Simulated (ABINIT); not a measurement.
## TlBr (Pm-3m): G0W0 in ABINIT against the wavefunction cutoff in GW

Wanted: the cheapest wavefunction cutoff in GW that holds the gap of TlBr (Pm-3m).

Calculated with ABINIT 10.8.3; PBE and many-body steps on it, plane waves.

**1. Set-up**

It takes space group Pm-3m (No. 221, cubic). Conventional cell: a = 3.980 Å, b = 3.980 Å, c = 3.980 Å, α = 90.00°, β = 90.00°, γ = 90.00°. Nearest to Tl lie 8 Br at 3.45 Å. Nearest to Br lie 8 Tl at 3.45 Å. Farther neighbours and most contacts between anions are not listed.

The cell and positions come from the Crystallography Open Database and are kept as given unless a step says otherwise. Spin-orbit coupling is left out unless a step names it.

**2. Screening, 4×4×4 mesh, 153 bands, screening to 195.9 eV**

This step: ABINIT 10.8.3; RPA screening on PBE, plane waves, norm-conserving pseudopotentials.

The RPA dielectric matrix is built and inverted for each q.

Input file run.abi:

```
acell 3*1.0 Angstrom
rprim 
  3.980000000000 0.000000000000 0.000000000000
  0.000000000000 3.980000000000 0.000000000000
  0.000000000000 0.000000000000 3.980000000000
ntypat 2
znucl 81 35
natom 2
typat 1 2
xred 
  0.000000000000 0.000000000000 0.000000000000
  0.500000000000 0.500000000000 0.500000000000
pp_dirpath "pseudos"
pseudos "Tl.upf, Br.upf"
ecut 27
ngkpt 4 4 4
nshiftk 1
shiftk 0 0 0
kptopt 1
chksymbreak 0
istwfk *1
occopt 1
irdwfk 1
optdriver 3
nband 153
ecuteps 7.2
inclvkb 2
awtr 1
symchi 1
ecutwfn 8.1
indata_prefix "in"
outdata_prefix "out"
tmpdata_prefix "tmp"
```

Command:

```bash
$ OMP_NUM_THREADS=1 mpirun -n 4 abinit run.abi > log
```

The program printed:

```text
.Version 10.8.3 of ABINIT. v10.8.2 released Aug 2026.

 Symmetries : space group Pm -3 m (#221); Bravais cP (primitive cubic)
[... echo of the input left out ...]
== DATASET  1 ==================================================================
-   mpi_nproc: 4, omp_nthreads: 1 (-1 if OMP is not activated)

--- !DatasetInfo
iteration_state: {dtset: 1, }
dimensions: {natom: 2, nkpt: 10, mband: 153, nsppol: 1, nspinor: 1, nspden: 1, mpw: 480, }
cutoff_energies: {ecut:   8.1, pawecutdg:  -1.0, }
electrons: {nelect:   2.00000000E+01, charge:   0.00000000E+00, occopt:   1.00000000E+00, tsmear:   1.00000000E-02, }

 SCREENING: Calculation of the susceptibility and dielectric matrices

 Based on a program developped by R.W. Godby, V. Olevano, G. Onida, and L. Reining.
 Incorporated in ABINIT by V. Olevano, G.-M. Rignanese, and M. Torrent.
.Using double precision arithmetic ; gwpc =  8

[... cell and pseudopotentials left out ...]
--------------------------------------------------------------------------------

 ==== K-mesh for the wavefunctions ====
 Number of points in the irreducible wedge :    10
[... list of points left out ...]
 Together with 48 symmetry operations and time-reversal symmetry
 yields    64 points in the full Brillouin Zone.

 ==== Q-mesh for the screening function ====
 Number of points in the irreducible wedge :    10
[... list of points left out ...]
 Together with 48 symmetry operations and time-reversal symmetry
 yields    64 points in the full Brillouin Zone.

 setmesh: FFT mesh size selected  =    20x   20x   20
          total number of points  =         8000

 vcoul_init : cutoff-mode = AUXILIARY_FUNCTION
 q-points for optical limit:   1
     1)      0.000010    0.000020    0.000030

- screening: taking advantage of time-reversal symmetry
- Maximum band index for partially occupied states nbvw = 10
- Remaining bands to be divided among processors   nbcw = 143
- Number of bands treated by each node ~35

 Number of electrons calculated from density =   19.5666; Expected =   20.0000
 average of density, n =  0.045991
 r_s =    1.7315
 omega_plasma =   20.6866 [eV]

 calculating chi0 at frequencies [eV] :
  1    0.000000E+00    0.000000E+00
  2    0.000000E+00    2.068664E+01

--------------------------------------------------------------------------------
  q-point number  1        q = ( 0.000000, 0.000000, 0.000000) [r.l.u.]
--------------------------------------------------------------------------------
[... chi0 elements left out ...]
 For q-point:  0.000010 0.000020 0.000030
  dielectric constant =   6.4996
  dielectric constant without local fields =   7.6633

  Average fulfillment of the sum rule on Im[epsilon] for q-point    1 :    107.67  [%]
[... wings left out ...]
  q-point number  2        q = ( 0.250000, 0.000000, 0.000000) [r.l.u.]
--------------------------------------------------------------------------------
[... chi0 elements left out ...]
  Average fulfillment of the sum rule on Im[epsilon] for q-point    2 :    151.51  [%]

 [... 8 further q-points ...]
```

It took 21 s on 4 MPI ranks of AMD EPYC 7R13 (Zen 3), shared host; peak memory 0.58 GiB; 83 s of CPU time.

Numbers from this step:

* ε∞ with local fields, on this mesh, along the program's q direction: 6.500
* the same without local fields: 7.663
* plasma frequency: 20.69 eV
* plane waves in the screening matrix: 389

Local fields lower ε∞ by 15 %. On a Γ-centred mesh this coarse the value itself is usually too large, while a short band sum pulls it down.

**3. 8.1 Ha**

This step: G0W0 on PBE, plane waves, norm-conserving pseudopotentials.

run.abi: that of step 2 with these lines changed.

```diff
@@ -23,8 +23,17 @@
 irdwfk 1
-optdriver 3
+optdriver 4
 nband 153
+gwcalctyp 0
+ecutsigx 8.1
+symsigma 1
+nkptgw 2
+kptgw 
+  0.5000000000 0.0000000000 0.0000000000
+  0.0000000000 0.0000000000 0.0000000000
+bdgw 
+  8 13
+  8 12
 ecuteps 7.2
-inclvkb 2
-awtr 1
-symchi 1
+irdscr 1
+ppmodel 1
 ecutwfn 8.1
```

The program printed:

```text
.Version 10.8.3 of ABINIT. v10.8.2 released Aug 2026.

 Symmetries : space group Pm -3 m (#221); Bravais cP (primitive cubic)
[... echo of the input left out ...]
== DATASET  1 ==================================================================
-   mpi_nproc: 4, omp_nthreads: 1 (-1 if OMP is not activated)

--- !DatasetInfo
iteration_state: {dtset: 1, }
dimensions: {natom: 2, nkpt: 10, mband: 153, nsppol: 1, nspinor: 1, nspden: 1, mpw: 480, }
cutoff_energies: {ecut:   8.1, pawecutdg:  -1.0, }
electrons: {nelect:   2.00000000E+01, charge:   0.00000000E+00, occopt:   1.00000000E+00, tsmear:   1.00000000E-02, }

 SIGMA: Calculation of the GW corrections

 Based on a program developped by R.W. Godby, V. Olevano, G. Onida, and L. Reining.
 Incorporated in ABINIT by V. Olevano, G.-M. Rignanese, and M. Torrent.
.Using double precision arithmetic ; gwpc =  8

[... cell and pseudopotentials left out ...]
--------------------------------------------------------------------------------

 ==== K-mesh for the wavefunctions ====
 Number of points in the irreducible wedge :    10
[... list of points left out ...]
 Together with 48 symmetry operations and time-reversal symmetry
 yields    64 points in the full Brillouin Zone.

 ==== Q-mesh for screening function ====
 Number of points in the irreducible wedge :    10
[... list of points left out ...]
 Together with 48 symmetry operations and time-reversal symmetry
 yields    64 points in the full Brillouin Zone.

 vcoul_init : cutoff-mode = AUXILIARY_FUNCTION
 q-points for optical limit:   1
     1)      0.000010    0.000020    0.000030
 setmesh: FFT mesh size selected  =    20x   20x   20
          total number of points  =         8000

 Number of electrons calculated from density =   19.5666; Expected =   20.0000
 average of density, n =  0.045991
 r_s =    1.7315
 omega_plasma =   20.6866 [eV]

 === KS Band Gaps ===
  >>>> For spin  1
   Minimum direct gap =   1.8632 [eV], located at k-point      :   0.5000  0.0000  0.0000
   Fundamental gap    =   1.8632 [eV], Top of valence bands at :   0.5000  0.0000  0.0000
                                       Bottom of conduction at :   0.5000  0.0000  0.0000
 SIGMA fundamental parameters:
 PLASMON POLE MODEL  1
 number of plane-waves for SigmaX                  461
 number of plane-waves for SigmaC and W            389
 number of plane-waves for wavefunctions           461
 number of bands                                   153
 number of independent spin polarizations            1
 number of spinorial components                      1
 number of k-points in IBZ                          10
 number of q-points in IBZ                          10
 number of symmetry operations                      48
 number of k-points in BZ                           64
 number of q-points in BZ                           64
 number of frequencies for dSigma/dE                 9
 frequency step for dSigma/dE [eV]                0.25
 number of omega for Sigma on real axis              0
 max omega for Sigma on real axis  [eV]           0.00
 zcut for avoiding poles [eV]                     0.10

 EPSILON^-1 parameters (SCR file):
 dimension of the eps^-1 matrix on file            389
 dimension of the eps^-1 matrix used               389
 number of plane-waves for wavefunctions           461
 number of bands                                   153
 number of q-points in IBZ                          10
 number of frequencies                               2
 number of real frequencies                          1
 number of imag frequencies                          1

 matrix elements of self-energy operator (all in [eV])

 Perturbative Calculation

--- !SelfEnergy_ee
iteration_state: {dtset: 1, }
kpoint     : [   0.500,    0.000,    0.000, ]
spin       : 1
KS_gap     :    1.863
QP_gap     :    2.898
Delta_QP_KS:    1.035
data: !SigmaeeData |
     Band     E0 <VxcDFT>   SigX SigC(E0)      Z dSigC/dE  Sig(E)    E-E0       E
        8   1.391 -12.959 -16.404   2.381   0.781  -0.281 -13.789  -0.830   0.561
        9   1.391 -12.959 -16.404   2.381   0.781  -0.281 -13.789  -0.830   0.561
       10   2.190 -13.299 -15.824   1.272   0.794  -0.260 -14.293  -0.994   1.196
       11   4.053  -8.646  -5.791  -2.805   0.822  -0.216  -8.605   0.041   4.094
       12   7.964  -9.458  -5.862  -3.342   0.813  -0.230  -9.252   0.207   8.170
       13   7.964  -9.458  -5.862  -3.342   0.813  -0.230  -9.252   0.207   8.170

--- !SelfEnergy_ee
iteration_state: {dtset: 1, }
kpoint     : [   0.000,    0.000,    0.000, ]
spin       : 1
KS_gap     :    8.318
QP_gap     :    9.679
Delta_QP_KS:    1.361
data: !SigmaeeData |
     Band     E0 <VxcDFT>   SigX SigC(E0)      Z dSigC/dE  Sig(E)    E-E0       E
        8   0.893 -12.345 -16.054   2.497   0.779  -0.284 -13.289  -0.944  -0.052
        9   0.893 -12.345 -16.054   2.497   0.779  -0.284 -13.289  -0.944  -0.052
       10   0.893 -12.345 -16.054   2.497   0.779  -0.284 -13.289  -0.944  -0.052
       11   9.211  -7.915  -3.412  -3.993   0.818  -0.222  -7.498   0.417   9.627
       12   9.211  -7.915  -3.412  -3.993   0.818  -0.222  -7.498   0.417   9.627

== END DATASET(S) ==============================================================
================================================================================

 -outvars: echo values of variables after computation  --------
           etotal      0.0000000000E+00
            nband         153
             nkpt          10
          spgroup         221
 [... the other variables as echoed above ...]

 Calculation completed.
```

Run time: 38 s. Hardware: 4 MPI ranks; peak memory 0.88 GiB; 2.5 min of CPU time.

This step gave:

| Quantity | Value |
| --- | --- |
| G0W0 gap on the points computed | 2.898 eV |
| starting gap on the mesh | 1.863 eV |
| k of the valence top | 0.5, 0, 0 |
| k of the conduction bottom | 0.5, 0, 0 |
| Z at the valence top | 0.794 |
| Z at the conduction bottom | 0.822 |
| least direct G0W0 gap on the computed points | 2.898 eV |

**4. Screening, 4×4×4 mesh, 153 bands, screening to 195.9 eV**

This step: RPA screening on PBE, plane waves, norm-conserving pseudopotentials.

run.abi: that of step 3 with these lines changed.

```diff
@@ -23,18 +23,9 @@
 irdwfk 1
-optdriver 4
+optdriver 3
 nband 153
-gwcalctyp 0
-ecutsigx 8.1
-symsigma 1
-nkptgw 2
-kptgw 
-  0.5000000000 0.0000000000 0.0000000000
-  0.0000000000 0.0000000000 0.0000000000
-bdgw 
-  8 13
-  8 12
 ecuteps 7.2
-irdscr 1
-ppmodel 1
-ecutwfn 8.1
+inclvkb 2
+awtr 1
+symchi 1
+ecutwfn 13.5
 indata_prefix "in"
```

The program printed:

```text
.Version 10.8.3 of ABINIT. v10.8.2 released Aug 2026.

 Symmetries : space group Pm -3 m (#221); Bravais cP (primitive cubic)
[... echo of the input left out ...]
== DATASET  1 ==================================================================
-   mpi_nproc: 4, omp_nthreads: 1 (-1 if OMP is not activated)

--- !DatasetInfo
iteration_state: {dtset: 1, }
dimensions: {natom: 2, nkpt: 10, mband: 153, nsppol: 1, nspinor: 1, nspden: 1, mpw: 1024, }
cutoff_energies: {ecut:  13.5, pawecutdg:  -1.0, }
electrons: {nelect:   2.00000000E+01, charge:   0.00000000E+00, occopt:   1.00000000E+00, tsmear:   1.00000000E-02, }

 SCREENING: Calculation of the susceptibility and dielectric matrices

 Based on a program developped by R.W. Godby, V. Olevano, G. Onida, and L. Reining.
 Incorporated in ABINIT by V. Olevano, G.-M. Rignanese, and M. Torrent.
.Using double precision arithmetic ; gwpc =  8

[... cell and pseudopotentials left out ...]
--------------------------------------------------------------------------------

 ==== K-mesh for the wavefunctions ====
 Number of points in the irreducible wedge :    10
[... list of points left out ...]
 Together with 48 symmetry operations and time-reversal symmetry
 yields    64 points in the full Brillouin Zone.

 ==== Q-mesh for the screening function ====
 Number of points in the irreducible wedge :    10
[... list of points left out ...]
 Together with 48 symmetry operations and time-reversal symmetry
 yields    64 points in the full Brillouin Zone.

 setmesh: FFT mesh size selected  =    24x   24x   24
          total number of points  =        13824

 vcoul_init : cutoff-mode = AUXILIARY_FUNCTION
 q-points for optical limit:   1
     1)      0.000010    0.000020    0.000030

- screening: taking advantage of time-reversal symmetry
- Maximum band index for partially occupied states nbvw = 10
- Remaining bands to be divided among processors   nbcw = 143
- Number of bands treated by each node ~35

 Number of electrons calculated from density =   19.9670; Expected =   20.0000
 average of density, n =  0.046932
 r_s =    1.7198
 omega_plasma =   20.8972 [eV]

 calculating chi0 at frequencies [eV] :
  1    0.000000E+00    0.000000E+00
  2    0.000000E+00    2.089723E+01

--------------------------------------------------------------------------------
  q-point number  1        q = ( 0.000000, 0.000000, 0.000000) [r.l.u.]
--------------------------------------------------------------------------------
[... chi0 elements left out ...]
 For q-point:  0.000010 0.000020 0.000030
  dielectric constant =   6.5278
  dielectric constant without local fields =   7.7052

  Average fulfillment of the sum rule on Im[epsilon] for q-point    1 :    108.07  [%]
[... wings left out ...]
  q-point number  2        q = ( 0.250000, 0.000000, 0.000000) [r.l.u.]
--------------------------------------------------------------------------------
[... chi0 elements left out ...]
  Average fulfillment of the sum rule on Im[epsilon] for q-point    2 :    135.75  [%]

 [... 8 further q-points ...]
```

Run time: 32 s. Hardware: 4 MPI ranks; peak memory 0.78 GiB.

This step gave:

```
ε∞ with local fields, on this mesh, along the program's q direction : 6.528
the same without local fields                                       : 7.705
plasma frequency                                                    : 20.90 eV
plane waves in the screening matrix                                 : 389
```

**5. 13.5 Ha**

The self-energy is evaluated for the states that the input lists, and the levels follow from it, in one-shot runs by the linearised quasiparticle equation.

This step: G0W0 on PBE, plane waves, norm-conserving pseudopotentials.

run.abi: that of step 4 with these lines changed.

```diff
@@ -23,8 +23,17 @@
 irdwfk 1
-optdriver 3
+optdriver 4
 nband 153
+gwcalctyp 0
+ecutsigx 13.5
+symsigma 1
+nkptgw 2
+kptgw 
+  0.5000000000 0.0000000000 0.0000000000
+  0.0000000000 0.0000000000 0.0000000000
+bdgw 
+  8 13
+  8 12
 ecuteps 7.2
-inclvkb 2
-awtr 1
-symchi 1
+irdscr 1
+ppmodel 1
 ecutwfn 13.5
```

The program printed:

```text
.Version 10.8.3 of ABINIT. v10.8.2 released Aug 2026.

 Symmetries : space group Pm -3 m (#221); Bravais cP (primitive cubic)
[... echo of the input left out ...]
== DATASET  1 ==================================================================
-   mpi_nproc: 4, omp_nthreads: 1 (-1 if OMP is not activated)

--- !DatasetInfo
iteration_state: {dtset: 1, }
dimensions: {natom: 2, nkpt: 10, mband: 153, nsppol: 1, nspinor: 1, nspden: 1, mpw: 1024, }
cutoff_energies: {ecut:  13.5, pawecutdg:  -1.0, }
electrons: {nelect:   2.00000000E+01, charge:   0.00000000E+00, occopt:   1.00000000E+00, tsmear:   1.00000000E-02, }

 SIGMA: Calculation of the GW corrections

 Based on a program developped by R.W. Godby, V. Olevano, G. Onida, and L. Reining.
 Incorporated in ABINIT by V. Olevano, G.-M. Rignanese, and M. Torrent.
.Using double precision arithmetic ; gwpc =  8

[... cell and pseudopotentials left out ...]
--------------------------------------------------------------------------------

 ==== K-mesh for the wavefunctions ====
 Number of points in the irreducible wedge :    10
[... list of points left out ...]
 Together with 48 symmetry operations and time-reversal symmetry
 yields    64 points in the full Brillouin Zone.

 ==== Q-mesh for screening function ====
 Number of points in the irreducible wedge :    10
[... list of points left out ...]
 Together with 48 symmetry operations and time-reversal symmetry
 yields    64 points in the full Brillouin Zone.

 vcoul_init : cutoff-mode = AUXILIARY_FUNCTION
 q-points for optical limit:   1
     1)      0.000010    0.000020    0.000030
 setmesh: FFT mesh size selected  =    25x   25x   25
          total number of points  =        15625

 Number of electrons calculated from density =   19.9670; Expected =   20.0000
[...]
number of omega for Sigma on real axis              0
 max omega for Sigma on real axis  [eV]           0.00
 zcut for avoiding poles [eV]                     0.10

 EPSILON^-1 parameters (SCR file):
 dimension of the eps^-1 matrix on file            389
 dimension of the eps^-1 matrix used               389
 number of plane-waves for wavefunctions          1021
 number of bands                                   153
 number of q-points in IBZ                          10
 number of frequencies                               2
 number of real frequencies                          1
 number of imag frequencies                          1

 matrix elements of self-energy operator (all in [eV])

 Perturbative Calculation

--- !SelfEnergy_ee
iteration_state: {dtset: 1, }
kpoint     : [   0.500,    0.000,    0.000, ]
spin       : 1
KS_gap     :    1.863
QP_gap     :    2.855
Delta_QP_KS:    0.992
data: !SigmaeeData |
     Band     E0 <VxcDFT>   SigX SigC(E0)      Z dSigC/dE  Sig(E)    E-E0       E
        8   1.391 -13.034 -16.505   2.371   0.782  -0.279 -13.894  -0.860   0.531
        9   1.391 -13.034 -16.505   2.371   0.782  -0.279 -13.894  -0.860   0.531
       10   2.190 -13.318 -15.807   1.258   0.794  -0.259 -14.296  -0.978   1.213
[...]
--- !SelfEnergy_ee
iteration_state: {dtset: 1, }
kpoint     : [   0.000,    0.000,    0.000, ]
spin       : 1
KS_gap     :    8.318
QP_gap     :    9.701
Delta_QP_KS:    1.383
data: !SigmaeeData |
     Band     E0 <VxcDFT>   SigX SigC(E0)      Z dSigC/dE  Sig(E)    E-E0       E
[...]
11   9.211  -8.102  -3.612  -3.992   0.819  -0.221  -7.695   0.408   9.618
       12   9.211  -8.102  -3.612  -3.992   0.819  -0.221  -7.695   0.408   9.618

== END DATASET(S) ==============================================================
================================================================================

 -outvars: echo values of variables after computation  --------
           etotal      0.0000000000E+00
            nband         153
             nkpt          10
          spgroup         221
 [... the other variables as echoed above ...]

 Calculation completed.
```

It took 39 s on 4 MPI ranks; peak memory 1.1 GiB; 2.6 min of CPU time.

Numbers from this step:

```
G0W0 gap on the points computed              : 2.855 eV
starting gap on the mesh                     : 1.863 eV
k of the valence top                         : 0.5, 0, 0
k of the conduction bottom                   : 0.5, 0, 0
Z at the valence top                         : 0.794
Z at the conduction bottom                   : 0.822
least direct G0W0 gap on the computed points : 2.855 eV
```

The gap on the mesh goes from 1.86 eV to 2.85 eV, a correction of +0.99 eV.

[end of part 1 of 2]

[Paths, hosts, dates, memory and timing lines, banners, echoed tables and standing remarks are left out of the program output.]

[Logs are printed without paths, hosts, clocks, repeated set-up lines and the standing remarks that a program may print on its own settings, such as how far it seeks lower states.]

[Runs of the session that timed out or met a known fault of the program may be left out.]

[Hosts, paths, dates, database ids (printed as entryN), source tags and the programs' standing remarks are cut or masked in the printed files.]

[G0W0 gaps are taken among the corrected bands and points alone; a level outside them can change the order at an edge.]

[Where the unnamed code stands beside ABINIT at settings called matched, ABINIT's density can come from a denser mesh and the files from another edition; pairs whose starting gaps differed by over 0.03 eV were left out, so agreement reads better than it is.]
